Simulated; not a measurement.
**LiF (Fm-3m): Sc_Li, q = +1**

One charge state (+1) of a substitutional impurity in LiF (Fm-3m), run in a cell of 54 host atoms with 1 Li taken out and 1 Sc put in.

Main program and level: unnamed code; plane-wave PAW DFT, PBEsol; relaxation and single points of a defect supercell at fixed charge in a uniform background.

### 1. Set-up

The cell holds 54 atoms: 26 Li, 27 F and 1 Sc. Its edges and angles: a = 8.499 Å, b = 8.499 Å, c = 8.499 Å, α = 60.0°, β = 60.0°, γ = 60.0°. It derives from LiF (space group Fm-3m). Nearest the centre at fractional (0.667, 0.667, 0.333): Sc51 at 0.00 Å, F28 at 2.00 Å, F34 at 2.00 Å, F32 at 2.00 Å, F44 at 2.00 Å, F46 at 2.00 Å, F50 at 2.00 Å, Li13 at 2.83 Å. The cell carries charge +1.

Known beforehand: the electronic dielectric constant, 2.09, and the static one, 9.46, from a response run on this crystal (DFPT, PBEsol) at that run's own cell.

The cell's shortest repeat is 8.5 Å.

Spin is on, and the cell's moment is fixed at 1 μB.

### 2. Geometry, PBEsol

Random displacements of about 0.05 Å break the site symmetry at the start, so that the relaxation can reach a distorted minimum if there is one. Forces are taken at one point at (¼, ¼, ¼). The cell holds 1 electron fewer than the neutral one, with a uniform background that keeps it neutral on the whole. The electron count is odd, so at least one spin is unpaired; this run locks the moment at 1 μB.

Contents of qp1_M1.relax/input.yaml:

```yaml
crystal:
  lattice:
    - [0.0, 6.00988155, 6.00988155]
    - [6.00988155, 0.0, 6.00988155]
    - [6.00988155, 6.00988155, 0.0]
  atoms:
    - { symbol: Li, position: [0.0, 0.0, 0.0] }
    - { symbol: F, position: [0.16666667, 0.16666667, 0.16666667] }
    - { symbol: Li, position: [0.0, 0.0, 0.33333333] }
    - { symbol: F, position: [0.16666667, 0.16666667, 0.5] }
    - { symbol: Li, position: [0.0, 0.0, 0.66666667] }
    - { symbol: F, position: [0.16666667, 0.16666667, 0.83333333] }
    - { symbol: Li, position: [0.0, 0.33333333, 0.0] }
    - { symbol: F, position: [0.16666667, 0.5, 0.16666667] }
    - { symbol: Li, position: [0.0, 0.33333333, 0.33333333] }
    - { symbol: F, position: [0.16666667, 0.5, 0.5] }
    - { symbol: Li, position: [0.0, 0.33333333, 0.66666667] }
    - { symbol: F, position: [0.16666667, 0.5, 0.83333333] }
    - { symbol: Li, position: [0.0, 0.66666667, 0.0] }
    - { symbol: F, position: [0.16666667, 0.83333333, 0.16666667] }
    - { symbol: Li, position: [0.0, 0.66666667, 0.33333333] }
    - { symbol: F, position: [0.16666667, 0.83333333, 0.5] }
    - { symbol: Li, position: [0.0, 0.66666667, 0.66666667] }
    - { symbol: F, position: [0.16666667, 0.83333333, 0.83333333] }
    - { symbol: Li, position: [0.33333333, 0.0, 0.0] }
    - { symbol: F, position: [0.5, 0.16666667, 0.16666667] }
    - { symbol: Li, position: [0.33333333, 0.0, 0.33333333] }
    - { symbol: F, position: [0.5, 0.16666667, 0.5] }
    - { symbol: Li, position: [0.33333333, 0.0, 0.66666667] }
    - { symbol: F, position: [0.5, 0.16666667, 0.83333333] }
    - { symbol: Li, position: [0.33333333, 0.33333333, 0.0] }
    - { symbol: F, position: [0.5, 0.5, 0.16666667] }
    - { symbol: Li, position: [0.33333333, 0.33333333, 0.33333333] }
    - { symbol: F, position: [0.5, 0.5, 0.5] }
    - { symbol: Li, position: [0.33333333, 0.33333333, 0.66666667] }
    - { symbol: F, position: [0.5, 0.5, 0.83333333] }
    - { symbol: Li, position: [0.33333333, 0.66666667, 0.0] }
    - { symbol: F, position: [0.5, 0.83333333, 0.16666667] }
    - { symbol: Li, position: [0.33333333, 0.66666667, 0.33333333] }
    - { symbol: F, position: [0.5, 0.83333333, 0.5] }
    - { symbol: Li, position: [0.33333333, 0.66666667, 0.66666667] }
    - { symbol: F, position: [0.5, 0.83333333, 0.83333333] }
    - { symbol: Li, position: [0.66666667, 0.0, 0.0] }
    - { symbol: F, position: [0.83333333, 0.16666667, 0.16666667] }
    - { symbol: Li, position: [0.66666667, 0.0, 0.33333333] }
    - { symbol: F, position: [0.83333333, 0.16666667, 0.5] }
    - { symbol: Li, position: [0.66666667, 0.0, 0.66666667] }
    - { symbol: F, position: [0.83333333, 0.16666667, 0.83333333] }
    - { symbol: Li, position: [0.66666667, 0.33333333, 0.0] }
    - { symbol: F, position: [0.83333333, 0.5, 0.16666667] }
    - { symbol: Li, position: [0.66666667, 0.33333333, 0.33333333] }
    - { symbol: F, position: [0.83333333, 0.5, 0.5] }
    - { symbol: Li, position: [0.66666667, 0.33333333, 0.66666667] }
    - { symbol: F, position: [0.83333333, 0.5, 0.83333333] }
    - { symbol: Li, position: [0.66666667, 0.66666667, 0.0] }
    - { symbol: F, position: [0.83333333, 0.83333333, 0.16666667] }
    - { symbol: Sc, position: [0.66666667, 0.66666667, 0.33333333], spin: 1.0 }
    - { symbol: F, position: [0.83333333, 0.83333333, 0.5] }
    - { symbol: Li, position: [0.66666667, 0.66666667, 0.66666667] }
    - { symbol: F, position: [0.83333333, 0.83333333, 0.83333333] }
  host:
    repeats: [3, 3, 3]
    atoms:
      - { symbol: Li, position: [0.0, 0.0, 0.0] }
      - { symbol: F, position: [0.5, 0.5, 0.5] }
total_charge: 1
basis:
  ecutwfc: 420
  xc_grid: 2
hamiltonian:
  xc: pbesol
  pseudopotentials: { kind: paw, paw: { folder: soft_1 }, xc_functional: pbe }
kpoints:
  mp_grid: { grid: [1, 1, 1], shift: [0.25, 0.25, 0.25] }
magnetization:
  spin_polarized: true
  initial_magnetization: 1
  spin_locking: { lock_magnetization: hard }
scf:
  occupations: { method: fixed }
  max_iter: 100
output:
  forces: true
  charged_corrections:
    epsilon: 2.09
    static_epsilon: 9.46
    defect_position: [0.666667, 0.666667, 0.333333]
relax:
  f_tol: 0.02
  max_steps: 80
  random_displacement: { amplitude: 0.05, seed: 594 }
checkpoint:
  write: "../qp1_M1.relax.run"
  compress: false
  write_wavefunctions: true
  write_every: 100000
```

Run with:

```console
dft run input.yaml --threads 4 --pin off --max-ram 7536MiB --backend cpu --events-out ev --progress --plain --runs-dir out
```

Numbers of over 12 decimals in the logs are rounded to 6 here.

Log:

```text
[... repeated set-up lines and file paths are left out, and long positions are rounded to six places ...]
Engine: dft, aarch64-unknown-linux-gnu
Pseudopotentials: kind: paw
Pseudopotential: Li, paw, valence charge 3, recommended cutoff 420 eV (normal), soft_1/Li.paw
Pseudopotential: F, paw, valence charge 7, recommended cutoff 420 eV (normal), soft_1/F.paw
Pseudopotential: Sc, paw, valence charge 11, recommended cutoff 420 eV (normal), soft_1/Sc.paw
Functional definition: PBEsol
  exchange = pbesol_x
  correlation = pbesol_c
Crystal: 54 atoms, lattice volume = 434.138 Å³
Basis set: ecut = 420 eV, 8441 PW (Γ), exchange–correlation on 120×120×120 points (8 copies of the dense FFT grid, shifted against one another)
Bands: 193, of which v1, the nominal top of the filled ones, is band 139 counted from 1 (138 counted from 0)
Symmetry: 1 space group operations
k-points: 1
Non-local potential: Li, projectors of the file, l = 0: 3, l = 1: 2, l = 2: 1
Non-local potential: F, projectors of the file, l = 0: 2, l = 1: 2, l = 2: 1
Non-local potential: Sc, projectors of the file, l = 0: 3, l = 1: 2, l = 2: 3, l = 3: 1
PAW form: soft (Blöchl's): semilocal exchange-correlation on the pseudo side does not see the compensation charge
PAW frozen core: F, regenerated for the run's functional, and the local potential with it (the file was generated under x = pbe(κ = 0.804, μ = 0.219515), c = pbe(β = 0.066725))
PAW frozen core: Sc, regenerated for the run's functional, and the local potential with it (the file was generated under x = pbe(κ = 0.804, μ = 0.219515), c = pbe(β = 0.066725))
PAW one-centre angular grid: Li, 110 points (default); XC on 64 Gauss nodes
PAW one-centre angular grid: F, 110 points (default); XC on 64 Gauss nodes
PAW one-centre angular grid: Sc, 590 points (default); XC on 64 Gauss nodes
Initial density: superposition of atomic densities (chi_scale 0.1, normalization cell, long waves kept (reshape's long-wave potential 0.33 eV rms))
Starting moments: Σ|m| = 1 μB on 1 of 54 sites
Initial wavefunctions: pseudopotential atomic-orbital guess
Functional: x = pbesol(κ = 0.804, μ = 0.123457), c = pbesol(β = 0.046)
SCF iter   1: F=—  HF=-29096.957103 eV  |F-HF|=—  |Δ(HF+E_count)|=         —  Δρ=9.37e-2 (↑9.37e-2 ↓5.43e-2)  dr2=1.48e2  dr2_m=2.71e0  M=1.000 μB ∫|m|=4.909 μB  β_m=0.30  ethr=3.10e-3  ⟨swp⟩=4.0  Hψ=1148  notcnv=0  defer=101
preconditioner: auto → Resta (q_TF=auto, 2.531 Å⁻¹)  ε∞=3.0  [insulator: Δε(μ)=0.055 eV  Ē_g=18.560 eV  n_scr=112 (ndim 8)  ℏωp=26.3 eV  f_vac=0.000  ε∞_Penn≈3.0]
spin=Collinear: Resta preconditioning applied to the charge; magnetization (m = ρ↑ − ρ↓) channel mixes plain (no charge-response kernel on spin).
SCF iter   2: F=—  HF=-29086.380103 eV  |F-HF|=—  |Δ(HF+E_count)|=    1.06e1  Δρ=3.09e-2 (↑3.09e-2 ↓2.45e-2)  dr2=5.70e0  dr2_m=6.00e-1  M=1.000 μB ∫|m|=1.132 μB  β_m=0.30  ethr=3.10e-3  ⟨swp⟩=4.0  Hψ=700  notcnv=0  defer=101
SCF iter   3: F=—  HF=-29087.271289 eV  |F-HF|=—  |Δ(HF+E_count)|=   8.91e-1  Δρ=2.14e-2 (↑2.14e-2 ↓1.75e-2)  dr2=2.84e0  dr2_m=3.19e-1  M=1.000 μB ∫|m|=1.114 μB  β_m=0.65  ethr=2.06e-3  ⟨swp⟩=2.0  Hψ=408  notcnv=0  defer=103
SCF iter   4: F=—  HF=-29088.407121 eV  |F-HF|=—  |Δ(HF+E_count)|=    1.14e0  Δρ=4.63e-3 (↑4.63e-3 ↓4.39e-3)  dr2=2.23e-1  dr2_m=1.40e-3  M=1.000 μB ∫|m|=1.059 μB  β_m=0.60  ethr=1.03e-3  ⟨swp⟩=3.0  Hψ=621  notcnv=0  defer=103
SCF iter   5: F=—  HF=-29088.391148 eV  |F-HF|=—  |Δ(HF+E_count)|=   1.60e-2  Δρ=1.58e-3 (↑1.58e-3 ↓9.48e-4)  dr2=1.55e-2  dr2_m=1.55e-3  M=1.000 μB ∫|m|=1.052 μB  β_m=0.80  ethr=8.05e-5  ⟨swp⟩=2.0  Hψ=575  notcnv=0  defer=105
SCF iter   6: F=—  HF=-29088.401071 eV  |F-HF|=—  |Δ(HF+E_count)|=   9.92e-3  Δρ=6.62e-4 (↑6.62e-4 ↓5.30e-4)  dr2=3.25e-3  dr2_m=1.55e-4  M=1.000 μB ∫|m|=1.052 μB  β_m=0.73  ethr=5.61e-6  ⟨swp⟩=3.0  Hψ=570  notcnv=0  defer=105
SCF iter   7: F=—  HF=-29088.401245 eV  |F-HF|=—  |Δ(HF+E_count)|=   1.75e-4  Δρ=2.73e-4 (↑2.73e-4 ↓9.90e-5)  dr2=4.65e-4  dr2_m=6.98e-5  M=1.000 μB ∫|m|=1.052 μB  β_m=0.82  ethr=1.17e-6  ⟨swp⟩=2.0  Hψ=532  notcnv=0  defer=105
SCF iter   8: F=—  HF=-29088.401234 eV  |F-HF|=—  |Δ(HF+E_count)|=   1.14e-5  Δρ=1.33e-4 (↑1.33e-4 ↓3.94e-5)  dr2=9.67e-5  dr2_m=1.65e-5  M=1.000 μB ∫|m|=1.052 μB  β_m=0.91  ethr=1.68e-7  ⟨swp⟩=2.5  Hψ=567  notcnv=0  defer=105
SCF iter   9: F=—  HF=-29088.401227 eV  |F-HF|=—  |Δ(HF+E_count)|=   6.78e-6  Δρ=4.29e-5 (↑4.29e-5 ↓3.56e-5)  dr2=1.48e-5  dr2_m=5.24e-7  M=1.000 μB ∫|m|=1.052 μB  β_m=0.87  ethr=3.49e-8  ⟨swp⟩=2.5  Hψ=567  notcnv=0  defer=105
SCF iter  10: F=-29088.401223 eV  HF=-29088.401226 eV  |F-HF|=2.84e-6  |Δ(HF+E_count)|=   8.46e-7  Δρ=2.10e-5 (↑2.10e-5 ↓2.04e-5)  dr2=3.94e-6  dr2_m=2.89e-8  M=1.000 μB ∫|m|=1.052 μB  ethr=3.61e-9  ⟨swp⟩=3.5  Hψ=949  notcnv=0
SCF 1 converged in 10 iterations: F = -29088.401223 eV  dr2 = 3.94e-6
  greatest PAW one-centre occupation: 1.000 electrons in one spin orbital (limit 2), on the Li atom at site 46 (counted from 0), in its partial waves of l = 0
relax step   1: F+E_penalty+E_count = -29088.40122337 eV  Δ(F+E_penalty+E_count) = +0.000e0 eV  max|allowed force component| = 2.404e0 eV/Å  Δτ_max = 0.0000 Å  (10 SCF iters, dr2 threshold 1.00e-5 eV, accepted)
[... the SCF cycles and remarks between the steps are left out from here to the last step ...]
relax step   2: F+E_penalty+E_count = -29089.28237049 eV  Δ(F+E_penalty+E_count) = -8.811e-1 eV  max|allowed force component| = 9.269e-1 eV/Å  Δτ_max = 0.0807 Å  (6 SCF iters, dr2 threshold 1.00e-4 eV, accepted)
relax step   3: F+E_penalty+E_count = -29089.41619188 eV  Δ(F+E_penalty+E_count) = -1.338e-1 eV  max|allowed force component| = 6.183e-1 eV/Å  Δτ_max = 0.1519 Å  (7 SCF iters, dr2 threshold 5.37e-5 eV, accepted)
relax step   4: F+E_penalty+E_count = -29089.68499951 eV  Δ(F+E_penalty+E_count) = -2.688e-1 eV  max|allowed force component| = 1.745e-1 eV/Å  Δτ_max = 0.1185 Å  (8 SCF iters, dr2 threshold 5.68e-5 eV, accepted)
relax step   5: F+E_penalty+E_count = -29089.69455648 eV  Δ(F+E_penalty+E_count) = -9.557e-3 eV  max|allowed force component| = 1.809e-1 eV/Å  Δτ_max = 0.0402 Å  (10 SCF iters, dr2 threshold 2.42e-6 eV, accepted)
relax step   6: F+E_penalty+E_count = -29089.70256726 eV  Δ(F+E_penalty+E_count) = -8.011e-3 eV  max|allowed force component| = 4.211e-2 eV/Å  Δτ_max = 0.0159 Å  (6 SCF iters, dr2 threshold 2.61e-6 eV, accepted)
relax step   7: F+E_penalty+E_count = -29089.70362594 eV  Δ(F+E_penalty+E_count) = -1.059e-3 eV  max|allowed force component| = 5.794e-2 eV/Å  Δτ_max = 0.0197 Å  (10 SCF iters, accepted)
SCF iter   1: F=—  HF=-29089.703822 eV  |F-HF|=—  |Δ(HF+E_count)|=         —  Δρ=2.94e-4 (↑2.94e-4 ↓2.51e-4)  dr2=4.52e-4  dr2_m=2.40e-5  M=1.000 μB ∫|m|=1.062 μB  β_m=0.30  ethr=1.33e-6  ⟨swp⟩=4.0  Hψ=716  notcnv=0  defer=105
SCF iter   2: F=—  HF=-29089.703875 eV  |F-HF|=—  |Δ(HF+E_count)|=   5.30e-5  Δρ=2.15e-4 (↑2.15e-4 ↓1.77e-4)  dr2=2.41e-4  dr2_m=1.54e-5  M=1.000 μB ∫|m|=1.062 μB  β_m=0.65  ethr=1.63e-7  ⟨swp⟩=1.0  Hψ=402  notcnv=0  defer=99
SCF iter   3: F=—  HF=-29089.703949 eV  |F-HF|=—  |Δ(HF+E_count)|=   7.37e-5  Δρ=6.31e-5 (↑6.31e-5 ↓2.46e-5)  dr2=1.62e-5  dr2_m=3.61e-6  M=1.000 μB ∫|m|=1.061 μB  β_m=0.74  ethr=8.71e-8  ⟨swp⟩=2.0  Hψ=566  notcnv=0  defer=100
SCF iter   4: F=—  HF=-29089.704534 eV  |F-HF|=—  |Δ(HF+E_count)|=   5.86e-4  Δρ=4.20e-5 (↑4.20e-5 ↓1.72e-5)  dr2=5.80e-6  dr2_m=1.56e-6  M=1.000 μB ∫|m|=1.061 μB  β_m=0.87  ethr=5.85e-9  ⟨swp⟩=2.0  Hψ=564  notcnv=0  defer=99
SCF iter   5: F=—  HF=-29089.704536 eV  |F-HF|=—  |Δ(HF+E_count)|=   1.93e-6  Δρ=1.88e-5 (↑1.88e-5 ↓7.73e-6)  dr2=1.37e-6  dr2_m=2.95e-7  M=1.000 μB ∫|m|=1.061 μB  β_m=0.93  ethr=2.09e-9  ⟨swp⟩=2.0  Hψ=564  notcnv=0  defer=99
SCF iter   6: F=—  HF=-29089.704536 eV  |F-HF|=—  |Δ(HF+E_count)|=   2.72e-7  Δρ=5.00e-6 (↑5.00e-6 ↓3.49e-6)  dr2=1.81e-7  dr2_m=1.38e-8  M=1.000 μB ∫|m|=1.061 μB  β_m=0.97  ethr=4.96e-10  ⟨swp⟩=2.0  Hψ=560  notcnv=0  defer=99
iter 7 did not close the SCF: its close was put off for a magnetic moment that had not settled (scf_convergence_deferred on its scf_iter line)
SCF iter   7: F=-29089.704536 eV  HF=-29089.704536 eV  |F-HF|=6.73e-8  |Δ(HF+E_count)|=   2.42e-8  Δρ=3.65e-6 (↑3.65e-6 ↓2.98e-6)  dr2=9.48e-8  dr2_m=4.68e-9  M=1.000 μB ∫|m|=1.061 μB  β_m=0.88  ethr=3.61e-11  ⟨swp⟩=3.0  Hψ=948  notcnv=0
iter 8 did not close the SCF: its close was put off for a magnetic moment that had not settled (scf_convergence_deferred on its scf_iter line)
SCF iter   8: F=-29089.704536 eV  HF=-29089.704536 eV  |F-HF|=4.01e-9  |Δ(HF+E_count)|=   1.62e-8  Δρ=1.77e-6 (↑1.77e-6 ↓8.33e-7)  dr2=1.25e-8  dr2_m=2.52e-9  M=1.000 μB ∫|m|=1.061 μB  β_m=0.94  ethr=3.42e-11  ⟨swp⟩=1.0  Hψ=931  notcnv=0
SCF iter   9: F=-29089.704536 eV  HF=-29089.704536 eV  |F-HF|=7.64e-11  |Δ(HF+E_count)|=   1.88e-9  Δρ=7.84e-7 (↑7.84e-7 ↓1.71e-7)  dr2=1.74e-9  dr2_m=6.11e-10  M=1.000 μB ∫|m|=1.061 μB  ethr=4.52e-12  ⟨swp⟩=1.0  Hψ=958  notcnv=0
SCF 8 converged in 9 iterations: F = -29089.704536 eV  dr2 = 1.74e-9
relax step   8: F+E_penalty+E_count = -29089.70453641 eV  Δ(F+E_penalty+E_count) = -9.105e-4 eV  max|allowed force component| = 9.373e-3 eV/Å  Δτ_max = 0.0050 Å  (9 SCF iters, accepted)
NSCF: frozen V_eff on 1 k-points
the band table was solved once a step of the walk had ended and its energy, with any forces and stress, was formed, with the checks that follow a solve (1836 applications of the Hamiltonian). They found nothing against the state; [...]
SCF converged after 9 iterations
Stability checked in part: among states of this total moment the steps that led to this state did not find it unstable. No probe was made; neither looks for a lower state of another moment (fixed_total_moment; see scf.lower_state_search)
Magnetization: 1.0000 μB (139.0000 up, 138.0000 down)
Absolute magnetization: 1.0553 μB (∫|ρ↑−ρ↓|, with the PAW one-centre terms)
Spin contamination: 0.0011 ħ² per cell (⟨S²⟩ above its minimum at these occupations)
Per-site moments (μB) at R_I (Å): [(-2.35910025921323e-5, 0.814053), (1.488999395978388e-5, 0.801369), (5.280564821574478e-5, 0.824810), [... 51 left out ...]
Free energy (F): -29089.704536 eV
Harris-Foulkes:  -29089.704536 eV  (|F-HF|=7.64e-11)
Internal energy: -29089.704536 eV  (E = F + TS)
E sigma→0 (E₀):  -29089.704536 eV
Fermi energy:    9.109008 (↑ 9.109008, ↓ 1.473853) eV
--- Per-component energies (eV) ---
  E_band       = -3139.725442
  E_kinetic    = 6016.616618
  E_local      = -18081.224689  (includes V_loc(G=0)·N_el)
  E_nonlocal   = 2005.696677
  E_hartree    = 6286.081344
  E_xc         = -2388.970207
  E_vxc        = -3081.409566  (∫ρ·V_xc dr)
  E_paw        = -6910.514135  (= ΣΔE_a)
  E_vpaw       = -2571.593222  (= ΣTr[D̂ρ^β])
  E_aug_tail   = 0.025922  (compensation charges beyond the density's cutoff)
  E_ewald      = -16018.691045
  E_core_change = 1.274977  (= ΣΔE_core)
  E_smearing   = -0.000000  (= −TS)
  E_closure    = -0.000000  (closes the sum)
  E_deformation_potential = 16.352877  (in the stress; not in F)
  Σ components = -29089.704536   (vs F -29089.704536, Δ=0.00e0)
--- Forces (eV/Å), atoms counted from 1 ---
  atom   1  Li     0.00104216     0.00100326    -0.00193684
  atom   2  F      0.00037412    -0.00071813     0.00034957
  [... 25 atoms left out ...]
  atom  28  F      0.00115407    -0.00212811    -0.00937279
  [... 3 atoms left out ...]
  atom  32  F      0.00758373    -0.00117037    -0.00231690
  [... 1 atom left out ...]
  atom  34  F     -0.00258442    -0.00754727    -0.00151178
  atom  35  Li     0.00042427     0.00196824    -0.00081156
  [... 8 atoms left out ...]
  atom  44  F      0.00254084     0.00851731     0.00177660
  [... 1 atom left out ...]
  atom  46  F     -0.00728425     0.00194911     0.00263230
  atom  47  Li     0.00144311    -0.00048038    -0.00089594
  [... 2 atoms left out ...]
  atom  50  F     -0.00126312     0.00285657     0.00926711
  atom  51  Sc    -0.00070427     0.00026633    -0.00050101
  [... 1 atom left out ...]
  atom  53  Li     0.00196997     0.00275803    -0.00229007
  [... 1 atom left out ...]
  max |Σ_I F_I| component: 3.10e-6 eV/Å
--- Charged-cell corrections in eV (Makov–Payne, q = +1.000 e, ε = 9.460) ---
  F (periodic)     = -29089.704536  (uncorrected; the corrections below are reported, never added to it)
  E_corr1          = +0.290309  (monopole, q²α_M/2εL)
  F Makov-Payne    = -29089.414227  (F + E_corr1; no measured alignment; for a localised charge, not one spread in a band: unchecked)
  no potential alignment in this run, which stands beside a crystal: run the host's input off dft write-host-input, and read the two finished runs by dft place-levels (neither reads a slab, a wire or a sheet, whose cell leaves a vacuum)
--- Band table (eV) ---
  k-point 0 ↑: bands = ["-41.9095", "-38.6828", "-38.6727", "-38.6576", [... 185 left out ...] "18.6294", "18.7249", "18.8130", "18.9323"]
  k-point 0 ↓: bands = ["-41.2615", "-38.6826", "-38.6725", "-38.6574", [... 185 left out ...] "18.7073", "18.7459", "18.8324", "18.9520"]
--- Relaxed structure (8 steps of the walk, 8 accepted, 0 SCFs on fresh bases) ---
  F+E_penalty+E_count = -29089.70453641 eV   max|allowed force component| = 9.373e-3 eV/Å
  atoms:
    - { symbol: Li, position: [0.001981, 0.002510, -0.002521] }
    - { symbol: F, position: [0.166216, 0.166726, 0.166262] }
    [... 25 atoms left out ...]
    - { symbol: F, position: [0.495989, 0.496269, 0.506488] }
    [... 3 atoms left out ...]
    - { symbol: F, position: [0.489077, 0.846242, 0.157613] }
    [... 1 atom left out ...]
    - { symbol: F, position: [0.486710, 0.843957, 0.509394] }
    - { symbol: Li, position: [0.318897, 0.669424, 0.680124] }
    [... 8 atoms left out ...]
    - { symbol: F, position: [0.845595, 0.489439, 0.157674] }
    [... 1 atom left out ...]
    - { symbol: F, position: [0.843247, 0.487121, 0.509459] }
    - { symbol: Li, position: [0.668913, 0.319426, 0.680169] }
    [... 2 atoms left out ...]
    - { symbol: F, position: [0.836335, 0.837150, 0.160547] }
    - { symbol: Sc, position: [0.666171, 0.666709, 0.333529] }
    [... 1 atom left out ...]
    - { symbol: Li, position: [0.666550, 0.667080, 0.676307] }
    [... 1 atom left out ...]
```

Wall time 1.9 min (4 threads of Arm Neoverse N1, shared host); peak memory 1.3 GiB; 7.4 min of CPU time.

Step by step:

```csv
step,energy less that of the first step (eV),largest force component (eV/Å)
1,0.0000,2.4041
2,-0.8811,0.9269
3,-1.0150,0.6183
4,-1.2838,0.1745
5,-1.2933,0.1809
6,-1.3013,0.0421
7,-1.3024,0.0579
8,-1.3033,0.0094
```

The atoms that moved most (Å, from the sites as typed, ahead of the random displacement, the mean shift of all atoms taken out):

```csv
atom,dx,dy,dz,length
F34,0.119,-0.022,-0.013,0.122
F44,-0.119,0.021,0.013,0.121
F46,-0.022,0.118,-0.015,0.121
F32,0.022,-0.118,0.015,0.121
Li13,-0.097,0.004,0.067,0.118
Li47,-0.004,0.096,-0.067,0.118
Li37,0.003,-0.096,0.067,0.118
Li35,0.096,-0.004,-0.067,0.117
```

The largest force component ends at 0.0094 eV/Å, within the tolerance of 0.02 eV/Å. The energy fell by 1.30 eV, counted from the randomly displaced start.

Neighbours of Sc51 at the end:

```
atom  distance (Å)
 F50         2.047
 F28         2.047
 F46         2.122
 F32         2.122
 F34         2.122
 F44         2.122
Li53         2.917
Li49         2.917
Li21         2.925
 Li9         2.925
Li39         2.944
Li45         2.945
Li33         2.945
Li15         2.945
Li37         2.949
Li35         2.949
```

[end of part 1 of 2]

[Logs are printed without paths, hosts, clocks, repeated set-up lines and the standing remarks that a program may print on its own settings, such as how far it seeks lower states.]

[Hosts, paths, dates, database ids (printed as entryN), source tags and the programs' standing remarks are cut or masked in the printed files.]

[A defect's name tells the site on which it was built; relaxed atoms can leave that site.]

[For some hosts the program warned that the k-mesh of the response run may be too coarse for force constants and the static dielectric constant; such warnings are not shown here.]
